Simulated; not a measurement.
## SnS2 (Berndtite-2T, P-3m1): mode 6 Eg against volume, fitted and tested on a withheld row

The database entry behind the starting cell differs from later determinations by our own check (c about 0.5 % short), so it need not match the best structure at ambient conditions.

System: SnS2 (Berndtite-2T, P-3m1), 2 S and 1 Sn in the cell. From the study “Phonons of SnS2 (Berndtite-2T, P-3m1) against volume”.

Method: DFT PBE+D3(BJ), scalar-relativistic, plane waves, PAW; PAW set soft_1. Settings shared by all rows: cutoff 420 eV. With the field response the log warns that the k mesh is coarse for the force constants too, so the frequencies are to be taken as unconverged. These are harmonic frequencies at zero temperature: anharmonic shifts, linewidths and thermal expansion are left out. Spin-orbit coupling is left out, which can matter for the heavy elements here. Only the zone centre was solved, so an instability at another wavevector cannot show here.

Without the LO-TO term; each mode is tracked from rest by its pattern, and modes that stay within 0.3 cm⁻¹ of each other stand once; shape and atoms are relaxed in each cell where symmetry leaves them free.

The table, with one value held back:

```tsv
volume (Å³/atom)	mode 6 Eg (cm⁻¹)
20.314	237.85
20.766	230.34
21.217	223.50
21.669	217.35
22.12	?
22.346	209.44
22.571	207.15
23.023	203.06
23.474	199.63
23.926	196.82
```

In doubt: the program warns that the response may not be converged on this k-mesh (in some of the runs), which bears on the force constants and all frequencies.

**Question.** What mode 6 Eg should the row at volume = 22.12 Å³/atom hold? Fit a suitable law to the other rows.

**Law.** A mode obeys ln ω = const − γ ln V where its Grüneisen parameter γ is constant; over this range γ drifts, so a cubic in u = ln(V/22.346) is fitted. In symbols, ln ω = c0 + c1 u + c2 u² + c3 u³, with mode 6 Eg in cm⁻¹.

**Fit.** Least squares on 9 rows gives c0 = 5.3444, c1 = -1.1262, c2 = 2.7657 and c3 = 6.11424.

```tsv
volume (Å³/atom)	ln ω	computed	fit	computed − fit
20.314	5.4716	237.85	237.842	0.008
20.766	5.4396	230.34	230.314	0.026
21.217	5.4094	223.50	223.491	0.009
21.669	5.3815	217.35	217.345	0.005
22.346	5.3444	209.44	209.432	0.008
22.571	5.3334	207.15	207.141	0.009
23.023	5.3135	203.06	203.042	0.018
23.474	5.2965	199.63	199.612	0.018
23.926	5.2823	196.82	196.826	-0.006
```

At u = 0 the slope gives γ = −c1 = 1.13, and γ changes by −2 c2 = -5.53 per unit of ln V.

**Prediction.** At volume = 22.12 Å³/atom, the fit gives ln ω = 5.3561, so the law predicts 211.903 cm⁻¹. The computed value is 211.89 cm⁻¹, 0.013 below the prediction (under 0.1 % of it). The row lies between fitted rows, so this is an interpolation.

Wall times in the study that this comes from, which may hold more runs than are used here (PBE+D3(BJ), SnS2, 3 atoms, cutoff 420 eV), all on 4 threads of Intel Xeon at 2.50GHz (Skylake/Cascade Lake), shared host:

| run | k-mesh | runs | wall time |
| --- | --- | --- | --- |
| cell relaxation | 9×9×6 | 1 | 26 s |
| cell relaxation | 12×12×8 | 10 | 15 to 41 s each |
| DFPT phonons and Raman tensors | 12×12×8 | 1 | 18 min |
| DFPT phonons | 12×12×8 | 9 | 4.5 to 5.6 min each |

[Logs are printed without paths, hosts, clocks, repeated set-up lines and the standing remarks that a program may print on its own settings, such as how far it seeks lower states.]

[Hosts, paths, dates, database ids (printed as entryN), source tags and the programs' standing remarks are cut or masked in the printed files.]
